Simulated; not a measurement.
# How little is enough? Convergence of the optics of TeWSe (model structure)

Numerical settings are varied one series at a time, to find where the response of TeWSe (model structure) stops changing and what that costs.

Program: an electronic-structure code. Level of theory: DFT, PBE, plane-wave PAW, default files, scalar-relativistic, independent-particle optical response without local fields. Results are calculated unless marked as measured.

In doubt: the program warns that the response may not be converged on this k-mesh (in some of the runs), which bears on dielectric and field responses.

### 1. The starting structure

The cell holds 3 atoms: 1 W, 1 Te and 1 Se. Cell: a = 3.429 Å, b = 3.429 Å, c = 30.708 Å, α = 90.0°, β = 90.0°, γ = 120.0°. The Te of the upper face replaced by Se in a single layer of Te2W. Vacuum lies along c. The height across the vacuum is the one that the program set for its solve, not the one typed.

### 2. Relaxation

The structure was built or cut out here, so it is relaxed before any spectrum is computed.

input.yaml reads:

```yaml
crystal:
  lattice:
    - [3.42890191, 0.0, 0.0]
    - [-1.71445096, 2.96951616, 0.0]
    - [0.0, 0.0, 19.58657358]
  atoms:
    - { symbol: W, position: [0.66666667, 0.33333333, 0.5] }
    - { symbol: Te, position: [0.0, 0.0, 0.41182941] }
    - { symbol: Se, position: [0.0, 0.0, 0.58817059] }
  periodic: [true, true, false]
kpoints:
  mp_grid: { grid: [8, 8, 1] }
scf:
  occupations: { method: fermi_dirac, width: 0.05 }
hamiltonian:
  xc: pbe
  pseudopotentials: { kind: paw }
output:
  forces: true
  stress: true
relax:
  f_tol: 0.02
  max_steps: 50
  cell: {}
```

Started as:

```
dft run input.yaml --threads 4 --pin off --max-ram 8192MiB --backend cpu --events-out ev --progress --plain --runs-dir out
```

Numbers of over 12 decimals in the logs are rounded to 6 here.

What it wrote:

```text
[...]
cell:  # Å, volume = 314.2129 Å³
    - [3.437336, 2.8938521160194557e-9, 0]
    - [-1.718668, 2.976821, 0]
    - [0, 0, 30.707839]
  atoms:
    - { symbol: W, position: [0.666667, 0.333333, 0.321620] }
    - { symbol: Te, position: [2.0559685587593038e-17, -6.167905696957429e-17, 0.260640] }
    - { symbol: Se, position: [2.0559685587593038e-17, -6.167905696957429e-17, 0.374495] }
[key lines of the parts left out:]
SCF converged after 8 iterations
Free energy (F): -22834.706123 eV
Fermi energy:    -4.243200 eV
P = ½ c Tr σ = -0.0026 N/m
```

Run time: 12 s. Hardware: 4 threads of Arm Neoverse V2, shared host; peak memory 0.5 GiB; 46 s of CPU time.

The relaxation ends with a largest force component of 3.8e-4 eV/Å.

### 3. Ground state and bands

The self-consistent density comes first; it also tells whether there is a gap, which decides the occupations and the need for a Drude term.

input.yaml reads:

```yaml
crystal:
  lattice:
    - [3.4373363755, 2.9e-09, 0.0]
    - [-1.7186681902, 2.9768206211, 0.0]
    - [0.0, 0.0, 30.7078389945]
  atoms:
    - { symbol: W, position: [0.6666666667, 0.3333333333, 0.3216197201] }
    - { symbol: Te, position: [0.0, 0.0, 0.260639924] }
    - { symbol: Se, position: [0.0, 0.0, 0.3744947656] }
  periodic: [true, true, false]
kpoints:
  mp_grid: { grid: [8, 8, 1] }
  band_path:
    path:
      - [0.0, 0.0, 0.0]
      - [0.5, 0.0, 0.0]
      - [0.33333333, 0.33333333, 0.0]
      - [0.0, 0.0, 0.0]
    npoints: 16
scf:
  occupations: { method: fermi_dirac, width: 0.05 }
  n_extra_bands: 7
hamiltonian:
  xc: pbe
  pseudopotentials: { kind: paw }
output:
  forces: true
  stress: true
  populations: true
  write_bands: true
```

What it wrote:

```text
[...]
Crystal: 3 atoms, lattice volume = 314.213 Å³
Basis set: ecut = 420 eV, 6091 PW (Γ), exchange–correlation on 48×48×432 points (8 copies of the dense FFT grid, shifted against one another)
Bands: 30, of which v1, the nominal top of the filled ones, is band 23 counted from 1 (22 counted from 0)
[...]
k-points: 10 of 64 (time reversal used)
[...]
SCF 1 converged in 8 iterations: F = -22834.706123 eV  dr2 = 5.57e-8
[...]
SCF converged after 8 iterations
Free energy (F): -22834.706123 eV
[...]
Fermi energy:    -4.243371 eV
[...]
```

Elapsed: 6.7 s, on 4 threads; peak memory 0.67 GiB; 26 s of CPU time.

There is a gap, 1.35 eV on the path, so no carriers' term is needed.

### 4. Spectrum

With the density converged, the vertical transitions are summed over the zone.

input.yaml, the sections that differ from step 3:

```yaml
kpoints:
  mp_grid: { grid: [8, 8, 1] }
scf:
  occupations: { method: fixed }
output:
  optics:
    e_range: [0, 15]
    de: 0.05
    sigma: 0.15
    nscf_kmesh: { grid: [18, 18, 1] }
    bands: { spectra_wanted_up_to: 15 }
# crystal, hamiltonian: as in step 3
```

What it wrote:

```text
[...]
Crystal: 3 atoms, lattice volume = 314.213 Å³
Basis set: ecut = 420 eV, 6091 PW (Γ)
Bands: 28, of which v1, the nominal top of the filled ones, is band 23 counted from 1 (22 counted from 0)
[...]
k-points: 10 of 64 (time reversal used)
[...]
SCF 1 converged in 13 iterations: F = -22834.706124 eV  dr2 = 6.38e-13
[...]
SCF converged after 13 iterations
Free energy (F): -22834.706124 eV
[...]
Fermi energy:    -5.043883 eV
[...]
(head of the table of spectra)
# eps_inf(xx yy zz) = 4.685529 4.685529 2.859998
# eps_inf_bands = all
# eps_inf_summed_bands(xx yy zz) = 4.666580 4.666580 2.842283
# eps_inf_completed(xx yy zz) = 4.685529 4.685529 2.859998
# k_sum = mesh_cells
# eps2_relative_error = 0.0006
# eps_inf_relative_error = 0.0038
# f_sum_n_eff(xx yy zz) = 26.520233 26.520233 26.683706 of n_electrons = 46.000000
# f_sum_n_eff_momentum_only(xx yy zz) = 20.219673 20.219673 20.370680
# n_bands = 84
# n_bands_set_by = photon_energy
# valid_up_to_ev = 22.518437
# evaluated_top_ev = 98.550000
# all_electron_strengths = true
# band_completion = completed
# lanczos_steps = 7
# wanted_up_to_ev = 15.000000
# change_inside_cells = 0.0004 (estimated)
```

The job ended after 85 s (4 threads; peak memory 1.4 GiB).

The absorbance of the free sheet, E ∥ x or y has structure finer than the step of the table below, so its rows give means over 0.25 eV, whole bins alone (the curve runs from 0 to 15 eV). Peaks (eV: height): 2.150: 13.9, 3.050: 20.6, 3.750: 21.4, 4.500: 19.5, 5.650: 18.7, 9.200: 14.5.

The absorbance of the free sheet, E ∥ x or y by photon energy; means over each step:

```csv
photon energy (eV),"absorbance of the free sheet, E ∥ x or y (%)"
0.75,0
1.00,0.0128
1.25,0.957
1.50,3.76
1.75,4.89
2.00,10.5
2.25,13.3
2.50,11.5
2.75,14.8
3.00,19.6
3.25,17.9
3.50,19.8
3.75,21.1
4.00,17.1
4.25,15.2
4.50,18.9
4.75,18.3
5.00,15.7
5.25,14.3
5.50,16.3
5.75,18.1
6.00,17.6
6.25,10.6
6.50,8.51
6.75,9.75
7.00,10.4
7.25,10.6
7.50,8.86
7.75,9.80
8.00,10.4
8.25,11.9
8.50,12.0
8.75,11.9
9.00,13.4
9.25,14.2
9.50,13.1
9.75,12.7
10.00,12.5
10.25,11.8
10.50,11.3
10.75,9.97
11.00,9.44
11.25,9.29
11.50,9.28
11.75,8.73
12.00,7.95
12.25,7.28
12.50,7.00
12.75,7.43
13.00,7.76
13.25,6.72
13.50,6.10
13.75,5.78
14.00,5.51
14.25,5.87
14.50,5.96
14.75,5.58
```

### 5. K-mesh of the sum at mesh points

A plain sum over mesh points converges slowly, because sharp features of the joint density of states are sampled at few places.

input.yaml, as its differences from that of step 4:

```diff
@@ -22,3 +22,4 @@
     sigma: 0.15
-    nscf_kmesh: { grid: [18, 18, 1] }
+    nscf_kmesh: { grid: [8, 8, 1] }
+    kdotp_interpolation: "off"
     bands: { spectra_wanted_up_to: 15 }
```

The other runs of the series differ from it in this setting alone.

```
k-mesh of the sum at mesh points  static polarisability along x (Å)  against the last (%)  curve against the last (%)     time  memory (GiB)
                           8×8×1                               9.04                 +0.37                        17.9     16 s          0.84
                         10×10×1                              8.953                 -0.59                        17.2     20 s          0.86
                         13×13×1                              8.996                 -0.12                         9.0     31 s          0.91
                         18×18×1                              9.007                 +0.00                         4.0     48 s           1.2
                         24×24×1                              9.006                 +0.00                         1.7     81 s           1.7
                         32×32×1                              9.006                 +0.00                         0.0  2.2 min           2.6
```

The curve's departure is the area between Im ε of a run and of the last, over the area under the last, as far as both reach. Times are for 4 threads of Arm Neoverse V2, shared host.

The absorbance of the free sheet has structure finer than the step of the table below, so its rows give means over 0.5 eV, whole bins alone (the curve runs from 0 to 15 eV). Peaks (eV: height): 8×8×1 3.05: 21.5, 3.45: 20.1, 4.20: 21.0, 5.60: 20.8, 6.70: 14.2, 8.50: 16.0, 9.30: 15.1; 18×18×1 2.15: 13.9, 3.05: 20.3, 3.55: 21.9, 4.50: 19.8, 5.70: 19.0, 7.30: 11.3, 9.10: 14.7; 32×32×1 2.15: 13.9, 3.05: 20.6, 3.80: 21.2, 4.50: 19.6, 5.65: 18.8, 9.15: 14.5.

The runs together. Table of absorbance of the free sheet by photon energy; means over each step:

| photon energy (eV) | 8×8×1 (%) | 18×18×1 (%) | 32×32×1 (%) |
| --- | --- | --- | --- |
| 0.5 | 0 | 0 | 0 |
| 1.0 | 4.7e-4 | 0.104 | 0.0830 |
| 1.5 | 4.66 | 3.36 | 3.38 |
| 2.0 | 8.96 | 9.99 | 10.00 |
| 2.5 | 11.6 | 12.2 | 12.3 |
| 3.0 | 19.5 | 18.5 | 18.5 |
| 3.5 | 17.9 | 19.7 | 19.5 |
| 4.0 | 19.4 | 17.5 | 17.4 |
| 4.5 | 17.6 | 17.8 | 18.1 |
| 5.0 | 15.3 | 16.1 | 16.0 |
| 5.5 | 17.1 | 16.4 | 16.3 |
| 6.0 | 15.3 | 16.4 | 16.4 |
| 6.5 | 10.1 | 8.86 | 8.78 |
| 7.0 | 9.12 | 10.3 | 10.4 |
| 7.5 | 10.9 | 9.35 | 9.42 |
| 8.0 | 8.58 | 10.8 | 10.6 |
| 8.5 | 13.3 | 12.1 | 12.0 |
| 9.0 | 13.0 | 13.1 | 13.3 |
| 9.5 | 13.0 | 13.3 | 13.2 |
| 10.0 | 11.0 | 12.4 | 12.4 |
| 10.5 | 11.8 | 11.2 | 11.1 |
| 11.0 | 11.0 | 9.23 | 9.53 |
| 11.5 | 8.80 | 9.29 | 9.20 |
| 12.0 | 8.18 | 8.03 | 7.89 |
| 12.5 | 6.43 | 7.04 | 7.11 |
| 13.0 | 7.06 | 7.53 | 7.56 |
| 13.5 | 6.16 | 6.29 | 6.11 |
| 14.0 | 5.26 | 5.43 | 5.62 |
| 14.5 | 6.38 | 5.86 | 5.87 |

Even the cheapest run, 8×8×1, lies within 1 % of the last. The whole curve is within 5 % from 18×18×1 on.

### 6. K-mesh with k·p interpolation

Interpolation inside the mesh's cells should converge on much coarser meshes.

input.yaml, as its differences from that of step 5:

```diff
@@ -22,4 +22,3 @@
     sigma: 0.15
-    nscf_kmesh: { grid: [8, 8, 1] }
-    kdotp_interpolation: "off"
+    nscf_kmesh: { grid: [9, 9, 1] }
     bands: { spectra_wanted_up_to: 15 }
```

The other runs of the series differ from it in this setting alone.

```
k-mesh with k·p interpolation  static polarisability along x (Å)  against the last (%)  main peak (eV)  curve against the last (%)     time  memory (GiB)
                        9×9×1                              9.007                 +0.01            3.76                         0.1     38 s           1.1
                      15×15×1                              9.006                 +0.00            3.76                         0.0     63 s           1.3
                      18×18×1                              9.006                 +0.00            3.76                         0.1     85 s           1.4
                      27×27×1                              9.006                 +0.00            3.76                         0.0  2.5 min             2
```

Times are for 4 threads of Arm Neoverse V2, shared host.

The absorbance of the free sheet has structure finer than the step of the table below, so its rows give means over 0.25 eV, whole bins alone (the curve runs from 0 to 15 eV). Peaks (eV: height): 9×9×1 = 18×18×1 2.150: 13.9, 3.050: 20.6, 3.750: 21.4, 4.500: 19.5, 5.650: 18.7, 9.200: 14.5; 27×27×1 2.150: 13.9, 3.050: 20.6, 3.750: 21.4, 4.500: 19.5, 5.650: 18.7, 9.200: 14.5.

The runs together. The absorbance of the free sheet by photon energy; means over each step:

```
photon energy (eV)  9×9×1 = 18×18×1 (%)  27×27×1 (%)
              0.75                    0            0
              1.00               0.0128       0.0127
              1.25                0.958        0.956
              1.50                 3.76         3.76
              1.75                 4.89         4.89
              2.00                 10.5         10.5
              2.25                 13.3         13.3
              2.50                 11.5         11.5
              2.75                 14.8         14.8
              3.00                 19.6         19.6
              3.25                 17.9         17.9
              3.50                 19.8         19.8
              3.75                 21.1         21.1
              4.00                 17.1         17.1
              4.25                 15.2         15.2
              4.50                 18.9         18.9
              4.75                 18.3         18.3
              5.00                 15.7         15.7
              5.25                 14.3         14.3
              5.50                 16.3         16.4
              5.75                 18.1         18.1
              6.00                 17.6         17.6
              6.25                 10.6         10.6
              6.50                 8.51         8.51
              6.75                 9.75         9.75
              7.00                 10.4         10.4
              7.25                 10.6         10.6
              7.50                 8.86         8.86
              7.75                 9.79         9.80
              8.00                 10.4         10.4
              8.25                 11.9         11.9
              8.50                 12.0         12.0
              8.75                 11.9         11.9
              9.00                 13.4         13.4
              9.25                 14.2         14.2
              9.50                 13.1         13.1
              9.75                 12.7         12.6
             10.00                 12.5         12.5
             10.25                 11.8         11.8
             10.50                 11.3         11.3
             10.75                 9.97         9.96
             11.00                 9.44         9.45
             11.25                 9.29         9.30
             11.50                 9.28         9.26
             11.75                 8.73         8.73
             12.00                 7.95         7.96
             12.25                 7.28         7.28
             12.50                 7.00         6.99
             12.75                 7.43         7.44
             13.00                 7.76         7.76
             13.25                 6.72         6.71
             13.50                 6.10         6.10
             13.75                 5.78         5.78
             14.00                 5.51         5.51
             14.25                 5.87         5.87
             14.50                 5.96         5.95
             14.75                 5.58         5.58
```

Even the cheapest run, 9×9×1, lies within 1 % of the last. The whole curve is within 5 % from 9×9×1 on.

### 7. Number of bands

Each empty band adds transitions at higher energy and a little to the static response.

input.yaml, as its differences from that of step 6:

```diff
@@ -22,3 +22,3 @@
     sigma: 0.15
-    nscf_kmesh: { grid: [9, 9, 1] }
-    bands: { spectra_wanted_up_to: 15 }
+    nscf_kmesh: { grid: [18, 18, 1] }
+    bands: { spectra_wanted_up_to: 6 }
```

The other runs of the series differ from it in this setting alone.

| number of bands | polarisability from the summed bands alone (angstrom) | against the last (%) | main peak (eV) | time | memory (GiB) |
| --- | --- | --- | --- | --- | --- |
| 37 bands | 8.765 | -2.62 | 3.76 | 51 s | 1.1 |
| 54 bands | 8.924 | -0.85 | 3.76 | 68 s | 1.2 |
| 84 bands | 8.96 | -0.45 | 3.76 | 85 s | 1.4 |
| 159 bands | 8.989 | -0.13 | 3.76 | 2.8 min | 1.8 |
| 301 bands | 9 | +0.00 | 3.76 | 8 min | 3.3 |

Times are for 4 threads of Arm Neoverse V2, shared host.

The absorbance of the free sheet, 37 bands = 84 bands = 301 bands has structure finer than the step of the table below, so its rows give means over 0.25 eV, whole bins alone (the curve runs from 0 to 6.1 eV). Peaks (eV: height): 2.150: 13.9, 3.050: 20.6, 3.750: 21.4, 4.500: 19.5, 5.650: 18.7.

The runs together. The absorbance of the free sheet, 37 bands = 84 bands = 301 bands by photon energy; means over each step:

photon energy (eV), absorbance of the free sheet, 37 bands = 84 bands = 301 bands (%) and a bar:
```
     0.75        0.0 
     1.00        0.0 
     1.25        1.0 #
     1.50        3.8 #####
     1.75        4.9 #######
     2.00       10.5 ###############
     2.25       13.3 ###################
     2.50       11.5 ################
     2.75       14.8 #####################
     3.00       19.6 ############################
     3.25       17.9 #########################
     3.50       19.8 ############################
     3.75       21.1 ##############################
     4.00       17.1 ########################
     4.25       15.2 ######################
     4.50       18.9 ###########################
     4.75       18.3 ##########################
     5.00       15.7 ######################
     5.25       14.3 ####################
     5.50       16.3 #######################
     5.75       18.1 ##########################
```

From 54 bands on, the result stays within 1 % of the last run, at 14 % of its time. With the program's estimate for the higher bands added, the runs give 9.006 to 9.009, so the estimate removes most of this error.

### 8. Basis size

The basis has to describe filled and empty states alike.

input.yaml, as its differences from that of step 7:

```diff
@@ -17,2 +17,4 @@
   pseudopotentials: { kind: paw }
+basis:
+  ecutwfc: 230.0
 output:
@@ -23,2 +25,2 @@
     nscf_kmesh: { grid: [18, 18, 1] }
-    bands: { spectra_wanted_up_to: 6 }
+    bands: { spectra_wanted_up_to: 15 }
```

The other runs of the series differ from it in this setting alone.

```
basis size  static polarisability along x (Å)  against the last (%)  main peak (eV)  curve against the last (%)     time  memory (GiB)
    230 eV                              9.035                 +0.32            3.73                         2.2     42 s           1.1
    290 eV                              8.997                 -0.10            3.76                         0.4     53 s           1.3
    360 eV                              9.007                 +0.01            3.76                         0.1     74 s           1.4
    420 eV                              9.006                 -0.00            3.76                         0.0     85 s           1.4
    520 eV                              9.006                 -0.00            3.76                         0.0  1.9 min           1.6
    670 eV                              9.006                 +0.00            3.76                         0.0  2.9 min           2.1
```

Times are for 4 threads of Arm Neoverse V2, shared host.

Even the cheapest run, 230 eV, lies within 1 % of the last. The whole curve is within 5 % from 230 eV on.

### 9. K-mesh of the static perturbation run

This series holds local fields and the functional's kernel, unlike the sums above. Perturbation theory needs no empty bands, but the field response converges with the mesh more slowly than the energy.

input.yaml, the sections that differ from step 8:

```yaml
kpoints:
  mp_grid: { grid: [5, 5, 1] }
dielectric:
  field_mesh: kpoints
# crystal, scf, hamiltonian: as in step 8
# basis: removed
# output: removed
```

The other runs of the series differ from it in this setting alone.

```csv
k-mesh of the static perturbation run,static polarisability along x (Å),against the last (%),time,memory (GiB)
5×5×1,8.011,-6.92,14 s,0.65
7×7×1,8.408,-2.32,24 s,0.87
9×9×1,8.551,-0.65,36 s,1.1
12×12×1,8.607,+0.00,62 s,1.6
```

Times are for 4 threads of Arm Neoverse V2, shared host.

From 9×9×1 on, the result stays within 1 % of the last run, at 58 % of its time.

### 10. Outcome

| Item | Value |
| --- | --- |
| k-mesh of the sum at mesh points | 8×8×1 (9.040 Å, 16 s) |
| k-mesh with k·p interpolation | 9×9×1 (9.007 Å, 38 s) |
| number of bands | 54 bands (8.924 angstrom, 68 s) |
| basis size | 230 eV (9.035 Å, 42 s) |
| k-mesh of the static perturbation run | 9×9×1 (8.551 Å, 36 s) |

**Reading.** Settings that hold the static response within 1 %: k-mesh of the static perturbation run: 9×9×1; number of bands (summed bands alone): 54 bands; k-mesh of the sum at mesh points: 8×8×1; basis size: 230 eV; k-mesh with k·p interpolation: 9×9×1. The static response is most sensitive to the k-mesh of the static perturbation run, where the cheapest run is off by 6.9 %. For the whole curve within 5 %: k-mesh of the sum at mesh points: 18×18×1; k-mesh with k·p interpolation: 9×9×1; basis size: 230 eV. Converging each setting alone doesn't prove that they hold together. Convergence concerns the numerics only. In the base spectrum excitons and phonon-assisted transitions are missing, and so are local fields; PBE gaps are as a rule too small, which pulls the onset down and the polarisability up. In the base run ε includes the program's bounded estimate of what the bands above those summed add. Spin-orbit coupling is left out although heavy atoms are present. In the base run the cell is 30.7 Å high, and the in-plane polarisability is (ε − 1) times that height over 4π; a run in another cell uses its own height.

[Logs are printed without paths, hosts, clocks, repeated set-up lines and the standing remarks that a program may print on its own settings, such as how far it seeks lower states.]

[Hosts, paths, dates, database ids (printed as entryN), source tags and the programs' standing remarks are cut or masked in the printed files.]
